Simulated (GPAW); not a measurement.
## A GW chain in GPAW: AlN (P6_3/mmc)

How does a plane-wave GW calculation on AlN (P6_3/mmc) run from the first input to the gap?

Calculated with GPAW 26.7.0; LDA and many-body steps on it, plane waves.

## 1. The starting structure

It takes space group P6_3/mmc (No. 194, hexagonal). The conventional cell has a = 3.312 Å, b = 3.312 Å, c = 4.188 Å, α = 90.00°, β = 90.00°, γ = 120.00°. Al has 5 N at 1.91 to 2.09 Å nearest. Nearest to N lie 5 Al at 1.91 to 2.09 Å. Farther neighbours and most contacts between anions are not listed.

As a file:

```cif
data_structure
_symmetry_space_group_name_H-M 'P 1'
_symmetry_Int_Tables_number 1
_cell_length_a 3.3121
_cell_length_b 3.3121
_cell_length_c 4.1876
_cell_angle_alpha 90.000
_cell_angle_beta 90.000
_cell_angle_gamma 120.000
_cell_volume 39.78
loop_
_atom_site_label
_atom_site_type_symbol
_atom_site_fract_x
_atom_site_fract_y
_atom_site_fract_z
_atom_site_occupancy
Al1 Al 0.33333 0.66667 0.75000 1
Al2 Al 0.66667 0.33333 0.25000 1
N3 N 0.33333 0.66667 0.25000 1
N4 N 0.66667 0.33333 0.75000 1
```

The cell and positions are those that the Materials Project relaxed with its own functionals (PBE, PBE+U or r2SCAN), kept fixed. This is not the form that AlN usually takes at ambient conditions.

## 2. Ground state

This step: GPAW 26.7.0; DFT, LDA, plane waves, PAW.

The ground-state density comes first.

run.py reads:

```python
import json
import numpy as np
from gpaw.mpi import world
from ase import Atoms
from gpaw import GPAW, PW, FermiDirac

atoms = Atoms(['Al', 'Al', 'N', 'N'],
    cell=[[3.3121157418, 0.0000000000, 0.0000000000],
      [-1.6560578709, 2.8683763727, 0.0000000000],
      [0.0000000000, 0.0000000000, 4.1875630000]],
    scaled_positions=[[0.3333333333, 0.6666666667, 0.7500000000],
      [0.6666666667, 0.3333333333, 0.2500000000],
      [0.3333333333, 0.6666666667, 0.2500000000],
      [0.6666666667, 0.3333333333, 0.7500000000]],
    pbc=(True, True, True))
calc = GPAW(mode=PW(600),
    xc='LDA',
    kpts={'size': (9, 9, 6), 'gamma': True},
    occupations=FermiDirac(0.001),
    nbands=-8,
    convergence={'density': 1e-6, 'bands': -3},
    maxiter=100,
    txt='gs.txt')
atoms.calc = calc
res = {'energy': atoms.get_potential_energy()}
kpts = calc.get_ibz_k_points()
res['kpts'] = kpts
res['eigenvalues'] = [calc.get_eigenvalues(kpt=k) for k in range(len(kpts))]
res['n_electrons'] = calc.get_number_of_electrons()
calc.write('gs.gpw')

if world.rank == 0:
    with open('result.json', 'w') as f:
        json.dump(res, f, default=lambda x: x.tolist())
```

Command:

```sh
$ mpirun -n 4 gpaw python run.py
```

Numbers of over 12 decimals in the logs are rounded to 6 here.

What it wrote:

```text
__  _  _
 | _ |_)|_||  |
 |__||  | ||/\| - 26.7.0

Input parameters:
  mode=PW(ecut=600.0),
  convergence={'density': 1e-06, 'bands': -3},
  kpts=MonkhorstPack(size=(9, 9, 6), gamma=True),
  maxiter=100,
  nbands=-8,
  occupations=Occupations(name='fermi-dirac', width=0.001, fixmagmom=False),
  xc=XC(name='LDA')
  [... matrices ...]
Diagonalizing LCAO Hamiltonian
Converting LCAO to pw mode

        Al N

        N  Al

Atoms  # Å, Bohr magnetons
|   | symbol |         x |        y |        z |    initial magnetic moments |
| 0 |     Al | -0.000000 | 1.912251 | 3.140672 | ( 0.0000,  0.0000,  0.0000) |
| 1 |     Al |  1.656058 | 0.956125 | 1.046891 | ( 0.0000,  0.0000,  0.0000) |
| 2 |      N | -0.000000 | 1.912251 | 1.046891 | ( 0.0000,  0.0000,  0.0000) |
| 3 |      N |  1.656058 | 0.956125 | 3.140672 | ( 0.0000,  0.0000,  0.0000) |

Unit cell  # Å
| periodic |         x |        y |        z |  lengths |     angles |
|      yes |  3.312116 | 0.000000 | 0.000000 | 3.312116 |  90.000000 |
|      yes | -1.656058 | 2.868376 | 0.000000 | 3.312116 |  90.000000 |
|      yes |  0.000000 | 0.000000 | 4.187563 | 4.187563 | 120.000000 |

Number of symmetries: 12
Symmetry operations  # r_c * U_cc + t_c -> r_c
|    | kind |            matrix            |
|  0 |  σ   |  1, 1, 0,  0,-1, 0,  0, 0, 1 |
|  1 |  S6  |  1, 1, 0, -1, 0, 0,  0, 0,-1 |
|  2 |  E   |  1, 0, 0,  0, 1, 0,  0, 0, 1 |
|  3 |  C2  |  1, 0, 0, -1,-1, 0,  0, 0,-1 |
|  4 |  C2  |  0, 1, 0,  1, 0, 0,  0, 0,-1 |
|  5 |  C3  |  0, 1, 0, -1,-1, 0,  0, 0, 1 |
|  6 |  S6  |  0,-1, 0,  1, 1, 0,  0, 0,-1 |
|  7 |  σ   |  0,-1, 0, -1, 0, 0,  0, 0, 1 |
|  8 |  σ   | -1, 0, 0,  1, 1, 0,  0, 0, 1 |
|  9 |  i   | -1, 0, 0,  0,-1, 0,  0, 0,-1 |
| 10 |  C3  | -1,-1, 0,  1, 0, 0,  0, 0, 1 |
| 11 |  C2  | -1,-1, 0,  0, 1, 0,  0, 0,-1 |

BZ-sampling:
  Number of BZ points: 486
  Number of IBZ points: 62

  Monkhorst-Pack size: [9, 9, 6]
  Monkhorst-Pack shift: [0.0, 0.0, 0.083333]

K-points  # in reciprocal-cell coordinates
|     |                                coordinates |     weight |
|   0 | (  0.00000000,   0.00000000,   0.00000000) | 0.00205761 |
|   1 | (  0.00000000,   0.00000000,   0.16666667) | 0.00411523 |
|   2 | (  0.00000000,   0.00000000,   0.33333333) | 0.00411523 |
|   3 | (  0.00000000,   0.00000000,   0.50000000) | 0.00205761 |
|   4 | (  0.11111111,   0.00000000,  -0.33333333) | 0.01234568 |
|   5 | (  0.11111111,   0.00000000,  -0.16666667) | 0.01234568 |
|   6 | (  0.11111111,   0.00000000,   0.00000000) | 0.01234568 |
|   7 | (  0.11111111,   0.00000000,   0.16666667) | 0.01234568 |
|   8 | (  0.11111111,   0.00000000,   0.33333333) | 0.01234568 |
|   9 | (  0.11111111,   0.00000000,   0.50000000) | 0.01234568 |
| ... |                                            |            |
|  61 | (  0.44444444,   0.44444444,   0.50000000) | 0.01234568 |

Plane wave coefficients: 1355
Cutoff: 600.0 eV

Spin-components: 1 (collinear spins)
Bands:           16
Projectors:      20
Spin-degeneracy: 2
Datatype:        complex128

  Storage: CPU
  Wave functions: 21_411_328 bytes (5_352_832 per core)
  Projectors: 30_778_784 bytes (7_694_696 per core)
  [... matrices ...]
Parallelization:
  kpt:    4
  domain: 1
  band:   1

Density:
  Valence electrons: 16.0
  Components: 1
  Grid points: [20 20 24]
  Charge: 0.0  # |e|

Potential:
  Grid points: [20 20 24]

species:
  Al:
    name:    Aluminium
    Z:       13.0
    valence: 3
    core:    10
    charge:  0.0  # [|e|]
    compensation charges:
      type: gauss
      rc: 0.34  # [Å]
      lmax: 2
    cutoffs:
      filter: 1.91  # [Å]
      core: 2.36  # [Å]
    projectors
    | kind |    occ | energy [eV] | rcut [Å] |
    |   3s |  2.000 |      -7.830 |    1.085 |
    |   3p |  1.000 |      -2.783 |    1.085 |
    |    s |        |      19.382 |    1.085 |
    |    p |        |      24.428 |    1.085 |
    |    d |        |       0.000 |    1.085 |

    Using partial waves for Al as LCAO basis

  N:
    name:    Nitrogen
    Z:       7.0
    valence: 5
    core:    2
    charge:  0.0  # [|e|]
    compensation charges:
      type: gauss
      rc: 0.18  # [Å]
      lmax: 2
    cutoffs:
      filter: 1.11  # [Å]
      core: 0.96  # [Å]
    projectors
    | kind |    occ | energy [eV] | rcut [Å] |
    |   2s |  2.000 |     -18.420 |    0.603 |
    |   2p |  3.000 |      -7.237 |    0.529 |
    |    s |        |       8.791 |    0.603 |
    |    p |        |      19.974 |    0.529 |
    |    d |        |       0.000 |    0.577 |

    Using partial waves for N as LCAO basis

Reference energy: -16098.591502  # eV

eigensolver:
  PPCG
  Converge bands: -3
  niter=2

density mixing:
  MSR1-Mixer
  Pratt-step length: 0.05
  Maximum mixing coefficient: 0.75
  Old densities: 10
  SVD Regularization: 0.005
  Good broyden scale: 1.0
  Trust region scale: 1.0
  Backstep threshold: 4.0
  History deletion threshold: 6.0
  Fourier metric: weight=20.0, sigma=0.015

occupation numbers:
  Fermi-Dirac:
    width: 0.0010  # eV

poisson solver:
  ecut: 4800.0  # eV

xc functional:
  name: None

Initialization done in: 1.272 s

convergence criteria:
- Maximum integral of absolute [dens]ity change: 1e-06 electrons / valence electron
- Maximum [total energy] change in last 3 cyles: 0.0005 eV / valence electron
- Maximum integral of absolute [eigenst]ate change: 4e-08 eV^2 / valence electron
maximum number of iterations: 100

SCF iterations
|iter     |     time |      energy | eigst |  dens |
|iter:   1|  |  -36.002552 | +0.85 |       |
|iter:   2|  |  -35.042112 | -0.37 | -0.57 |
|iter:   3|  |  -32.133632 | -0.51 | -0.62 |
|iter:   4|  |  -32.115341 | -2.34 | -1.27 |
|iter:   5|  |  -32.113395 | -3.07 | -1.60 |
|iter:   6|  |  -32.113457c| -4.39 | -2.73 |
|iter:   7|  |  -32.113468c| -5.22 | -3.16 |
|iter:   8|  |  -32.113467c| -5.95 | -4.28 |
|iter:   9|  |  -32.113467c| -6.94 | -4.92 |
|iter:  10|  |  -32.113467c| -7.81c| -5.98 |
|iter:  11|  |  -32.113467c| -8.15c| -6.62c|

Converged in 11 steps
SCF loop duration: 5.085 s (0.462 s/step)
Energy contributions relative to reference atoms: (reference = -16098.591502)
  [... matrices ...]
Energy contributions:
  Kinetic:          25.515486
  Coulomb:         -20.231459
  Zero:             -0.040855
  External:          0.000000
  Xc:              -37.356640
  Entropy:          -0.000000
  Spinorbit:         0.000000
  ----------------------------
  Free energy:     -32.113467
  Extrapolated:    -32.113467

dipole moment: (-0.000001, -0.000001, -0.000001)  # |e|*Ang

Fermi level: 7.718
Eigenvalues  # (at kpt = [0.000, 0.000, 0.000])
| band index |      eig [eV] | occ [0-2] |
|          0 |        -8.983 |     2.000 |
|          1 |        -5.259 |     2.000 |
|          2 |         0.769 |     2.000 |
|          3 |         4.394 |     2.000 |
|          4 |         4.394 |     2.000 |
|          5 |         6.064 |     2.000 |
|          6 |         6.064 |     2.000 |
|          7 |         7.696 |     2.000 |
|          8 |        10.956 |     0.000 |
|          9 |        11.922 |     0.000 |
|         10 |        15.728 |     0.000 |
|         11 |        15.728 |     0.000 |
|         12 |        18.714 |     0.000 |
|         13 |        18.714 |     0.000 |
|         14 |        19.348 |     0.000 |
|         15 |        20.304 |     0.000 |

Gap: 3.259 eV
Transition (v -> c):
  (s=0, k=0, n=7, [0.00, 0.00, 0.00]) -> (s=0, k=0, n=8, [0.00, 0.00, 0.00])
No difference between direct/indirect transitions
# Writing to gs.gpw (mode='')
  [... matrices ...]
```

Elapsed: 8.3 s, on 4 MPI ranks of Arm Neoverse V1, shared host; peak memory 0.64 GiB.

Numbers from this step:

```yaml
total_energy: -32.11 eV
gap: 3.259 eV
k_of_the_valence_top: 0, 0, 0
k_of_the_conduction_bottom: 0, 0, 0
least_direct_gap: 3.259 eV
```

The gap is direct, at Γ.

## 3. Bands along the symmetry lines

Levels along a band path, at the cheap level, show where the edges lie and whether the meshes to come will hold them.

run.py reads:

```python
import json
import numpy as np
from gpaw.mpi import world
from gpaw import GPAW

path = [[0.000000, 0.000000, 0.000000],
    [0.062500, 0.000000, 0.000000],
    [0.125000, 0.000000, 0.000000],
    [0.187500, 0.000000, 0.000000],
    [0.250000, 0.000000, 0.000000],
    [0.312500, 0.000000, 0.000000],
    [0.375000, 0.000000, 0.000000],
    [0.437500, 0.000000, 0.000000],
    [0.500000, 0.000000, 0.000000],
    [0.479167, 0.041667, 0.000000],
    [0.458333, 0.083333, 0.000000],
    [0.437500, 0.125000, 0.000000],
    [0.416667, 0.166667, 0.000000],
    [0.395833, 0.208333, 0.000000],
    [0.375000, 0.250000, 0.000000],
    [0.354167, 0.291667, 0.000000],
    [0.333333, 0.333333, 0.000000],
    [0.291667, 0.291667, 0.000000],
    [0.250000, 0.250000, 0.000000],
    [0.208333, 0.208333, 0.000000],
    [0.166667, 0.166667, 0.000000],
    [0.125000, 0.125000, 0.000000],
    [0.083333, 0.083333, 0.000000],
    [0.041667, 0.041667, 0.000000],
    [0.000000, 0.000000, 0.000000],
    [0.000000, 0.000000, 0.062500],
    [0.000000, 0.000000, 0.125000],
    [0.000000, 0.000000, 0.187500],
    [0.000000, 0.000000, 0.250000],
    [0.000000, 0.000000, 0.312500],
    [0.000000, 0.000000, 0.375000],
    [0.000000, 0.000000, 0.437500],
    [0.000000, 0.000000, 0.500000],
    [0.062500, 0.000000, 0.500000],
    [0.125000, 0.000000, 0.500000],
    [0.187500, 0.000000, 0.500000],
    [0.250000, 0.000000, 0.500000],
    [0.312500, 0.000000, 0.500000],
    [0.375000, 0.000000, 0.500000],
    [0.437500, 0.000000, 0.500000],
    [0.500000, 0.000000, 0.500000],
    [0.479167, 0.041667, 0.500000],
    [0.458333, 0.083333, 0.500000],
    [0.437500, 0.125000, 0.500000],
    [0.416667, 0.166667, 0.500000],
    [0.395833, 0.208333, 0.500000],
    [0.375000, 0.250000, 0.500000],
    [0.354167, 0.291667, 0.500000],
    [0.333333, 0.333333, 0.500000],
    [0.291667, 0.291667, 0.500000],
    [0.250000, 0.250000, 0.500000],
    [0.208333, 0.208333, 0.500000],
    [0.166667, 0.166667, 0.500000],
    [0.125000, 0.125000, 0.500000],
    [0.083333, 0.083333, 0.500000],
    [0.041667, 0.041667, 0.500000],
    [0.000000, 0.000000, 0.500000],
    [0.500000, 0.000000, 0.500000],
    [0.500000, 0.000000, 0.437500],
    [0.500000, 0.000000, 0.375000],
    [0.500000, 0.000000, 0.312500],
    [0.500000, 0.000000, 0.250000],
    [0.500000, 0.000000, 0.187500],
    [0.500000, 0.000000, 0.125000],
    [0.500000, 0.000000, 0.062500],
    [0.500000, 0.000000, 0.000000],
    [0.333333, 0.333333, 0.500000],
    [0.333333, 0.333333, 0.437500],
    [0.333333, 0.333333, 0.375000],
    [0.333333, 0.333333, 0.312500],
    [0.333333, 0.333333, 0.250000],
    [0.333333, 0.333333, 0.187500],
    [0.333333, 0.333333, 0.125000],
    [0.333333, 0.333333, 0.062500],
    [0.333333, 0.333333, 0.000000]]
calc = GPAW('gs.gpw').fixed_density(kpts=path,
    symmetry='off',
    nbands=18,
    convergence={'bands': 14},
    txt='bands.txt')
res = {}
kpts = calc.get_ibz_k_points()
res['kpts'] = kpts
res['eigenvalues'] = [calc.get_eigenvalues(kpt=k) for k in range(len(kpts))]
res['n_electrons'] = calc.get_number_of_electrons()

if world.rank == 0:
    with open('result.json', 'w') as f:
        json.dump(res, f, default=lambda x: x.tolist())
```

Command:

```sh
$ mpirun -n 4 gpaw python run.py
```

What it wrote:

```text
Diagonalizing LCAO Hamiltonian
Converting LCAO to pw mode
convergence criteria:
- Maximum integral of absolute [eigenst]ate change: 4e-08 eV^2 / valence electron
maximum number of iterations: 100

SCF iterations
|iter     |     time |      energy | eigst |  dens |
|iter:   1|  |             | +1.01 |       |
|iter:   2|  |             | -0.07 |       |
|iter:   3|  |             | -1.08 |       |
|iter:   4|  |             | -1.72 |       |
|iter:   5|  |             | -3.90 |       |
|iter:   6|  |             | -5.71 |       |
|iter:   7|  |             | -7.16 |       |
|iter:   8|  |             | -8.02c|       |
SCF steps: 8
  __  _  _
 | _ |_)|_||  |
 |__||  | ||/\| - 26.7.0

Input parameters:
  mode=PW(ecut=600.0),
  convergence={'bands': 14},
  gpts=array([20, 20, 24]),
  kpts=KPoints(kpts=array([[0.      , 0.      , 0.      ],
         [0.0625  , 0.      , 0.      ],
         [0.125   , 0.      , 0.      ],
         [0.1875  , 0.      , 0.      ],
[...]
[0.479167, 0.041667, 0.      ],
         [0.458333, 0.083333, 0.      ],
[...]
[0.416667, 0.166667, 0.      ],
[...]
[0.5     , 0.      , 0.0625  ],
         [0.5     , 0.      , 0.      ],
[...]
[0.333333, 0.333333, 0.125   ],
         [0.333333, 0.333333, 0.0625  ],
         [0.333333, 0.333333, 0.      ]])),
  maxiter=100,
  nbands=18,
  occupations=Occupations(name='fermi-dirac', width=0.001, fixmagmom=False),
  parallel={},
  symmetry=Symmetry(point_group=False, time_reversal=False),
  xc=XC(name='LDA')
  [... matrices ...]
timing:  # [seconds]
  Total: 0.032  # ━━━━━━━━━━━━━━━━━━━━━━━━━━━━━━━━━━━━━━━━━━━━━━━━━━━━━━━━━━━
```

Wall time 8.3 s (4 MPI ranks); peak memory 0.69 GiB.

Numbers from this step:

```
gap                        : 3.259 eV
k of the valence top       : 0, 0, 0
k of the conduction bottom : 0, 0, 0
least direct gap           : 3.259 eV
```

The gap is 3.259 eV, as in the run before at this level.

Electronic bands along the path, in eV, zero at the top of the highest filled band; v1 is the highest filled band, c1 the lowest empty one:

| point | v4 | v3 | v2 | v1 | c1 | c2 | c3 | c4 |
| --- | --- | --- | --- | --- | --- | --- | --- | --- |
| Γ | -3.30 | -1.63 | -1.63 | 0.00 | 3.26 | 4.23 | 8.03 | 8.03 |
| halfway | -4.02 | -3.25 | -1.46 | -1.13 | 4.61 | 5.95 | 7.57 | 8.67 |
| M | -4.52 | -4.35 | -2.92 | -1.47 | 3.69 | 6.97 | 7.08 | 9.06 |
| halfway | -4.52 | -4.30 | -3.11 | -2.04 | 4.82 | 5.79 | 7.86 | 8.76 |
| K | -4.56 | -3.79 | -3.79 | -2.57 | 5.05 | 6.03 | 8.62 | 8.62 |
| halfway | -4.96 | -3.02 | -1.76 | -1.44 | 5.20 | 6.48 | 7.05 | 7.59 |
| Γ | -3.30 | -1.63 | -1.63 | 0.00 | 3.26 | 4.23 | 8.03 | 8.03 |
| halfway | -3.08 | -1.89 | -1.89 | -1.40 | 4.36 | 4.88 | 7.78 | 7.78 |
| A | -2.50 | -2.50 | -2.50 | -2.50 | 5.56 | 5.56 | 8.24 | 8.24 |
| halfway | -2.92 | -2.92 | -1.90 | -1.90 | 5.25 | 5.25 | 8.91 | 8.91 |
| L | -3.28 | -3.28 | -1.77 | -1.77 | 4.94 | 4.94 | 9.09 | 9.09 |
| halfway | -4.37 | -4.37 | -1.14 | -1.14 | 5.70 | 5.70 | 8.80 | 8.80 |
| H | -5.20 | -5.20 | -0.84 | -0.84 | 6.74 | 6.74 | 7.92 | 7.92 |
| halfway | -3.47 | -3.47 | -1.56 | -1.56 | 5.48 | 5.48 | 8.80 | 8.80 |
| A | -2.50 | -2.50 | -2.50 | -2.50 | 5.56 | 5.56 | 8.24 | 8.24 |
| jump to L | -3.28 | -3.28 | -1.77 | -1.77 | 4.94 | 4.94 | 9.09 | 9.09 |
| halfway | -4.19 | -3.46 | -2.10 | -1.53 | 4.35 | 4.91 | 8.95 | 9.87 |
| M | -4.52 | -4.35 | -2.92 | -1.47 | 3.69 | 6.97 | 7.08 | 9.06 |
| jump to H | -5.20 | -5.20 | -0.84 | -0.84 | 6.74 | 6.74 | 7.92 | 7.92 |
| halfway | -6.14 | -3.57 | -1.93 | -1.93 | 6.15 | 6.28 | 8.45 | 8.45 |
| K | -4.56 | -3.79 | -3.79 | -2.57 | 5.05 | 6.03 | 8.62 | 8.62 |

## 4. Empty states on the mesh, 3×3×4 mesh, 265 bands

The sums over transitions need many empty states on a uniform mesh; this step solves for them.

run.py reads:

```python
import json
import numpy as np
from gpaw.mpi import world
from gpaw import GPAW

calc = GPAW('gs.gpw').fixed_density(kpts={'size': (3, 3, 4), 'gamma': True},
    parallel={'domain': 1, 'band': 1},
    txt='nscf.txt')
calc.diagonalize_full_hamiltonian(nbands=265)
calc.write('full.gpw', mode='all')
res = {}
kpts = calc.get_ibz_k_points()
res['kpts'] = kpts
res['eigenvalues'] = [calc.get_eigenvalues(kpt=k) for k in range(len(kpts))]
res['n_electrons'] = calc.get_number_of_electrons()

if world.rank == 0:
    with open('result.json', 'w') as f:
        json.dump(res, f, default=lambda x: x.tolist())
```

Command:

```sh
$ mpirun -n 4 gpaw python run.py
```

What it wrote:

```text
Diagonalizing LCAO Hamiltonian
Converting LCAO to pw mode
convergence criteria:
- Maximum integral of absolute [eigenst]ate change: 4e-08 eV^2 / valence electron
maximum number of iterations: 100

SCF iterations
|iter     |     time |      energy | eigst |  dens |
|iter:   1|  |             | +0.98 |       |
|iter:   2|  |             | -0.90 |       |
|iter:   3|  |             | -1.77 |       |
[...]
|iter:   7|  |             | -5.98 |       |
|iter:   8|  |             | -7.11 |       |
|iter:   9|  |             | -8.16c|       |
SCF steps: 9
  __  _  _
 | _ |_)|_||  |
 |__||  | ||/\| - 26.7.0

Input parameters:
  mode=PW(ecut=600.0),
  convergence={'density': 1e-06, 'bands': -3},
  gpts=array([20, 20, 24]),
  kpts=MonkhorstPack(size=(3, 3, 4), gamma=True),
  maxiter=100,
  nbands=16,
  occupations=Occupations(name='fermi-dirac', width=0.001, fixmagmom=False),
  parallel={'domain': 1, 'band': 1},
  xc=XC(name='LDA')
Matrix size: 1349x1349
# Writing to full.gpw (mode='all')
  [... matrices ...]

timing:  # [seconds]
  Total: 8.619  # ━━━━━━━━━━━━━━━━━━━━━━━━━━━━━━━━━━━━━━━━━━━━━━━━━━━━━━━━━━━
```

Elapsed: 13 s, on 4 MPI ranks; peak memory 1.2 GiB.

This step gave:

* gap: 3.259 eV
* k of the valence top: 0, 0, 0
* k of the conduction bottom: 0, 0, 0
* least direct gap: 3.259 eV
* k points computed: 10
* lowest point of the top converged band, above the valence top: 184.8014 eV

On this mesh the gap is 3.259 eV.

[end of part 1 of 2]

[Paths, hosts, dates, memory and timing lines, banners, echoed tables and standing remarks are left out of the program output.]

[Logs are printed without paths, hosts, clocks, repeated set-up lines and the standing remarks that a program may print on its own settings, such as how far it seeks lower states.]

[Runs of the session that timed out or met a known fault of the program may be left out.]

[Hosts, paths, dates, database ids (printed as entryN), source tags and the programs' standing remarks are cut or masked in the printed files.]
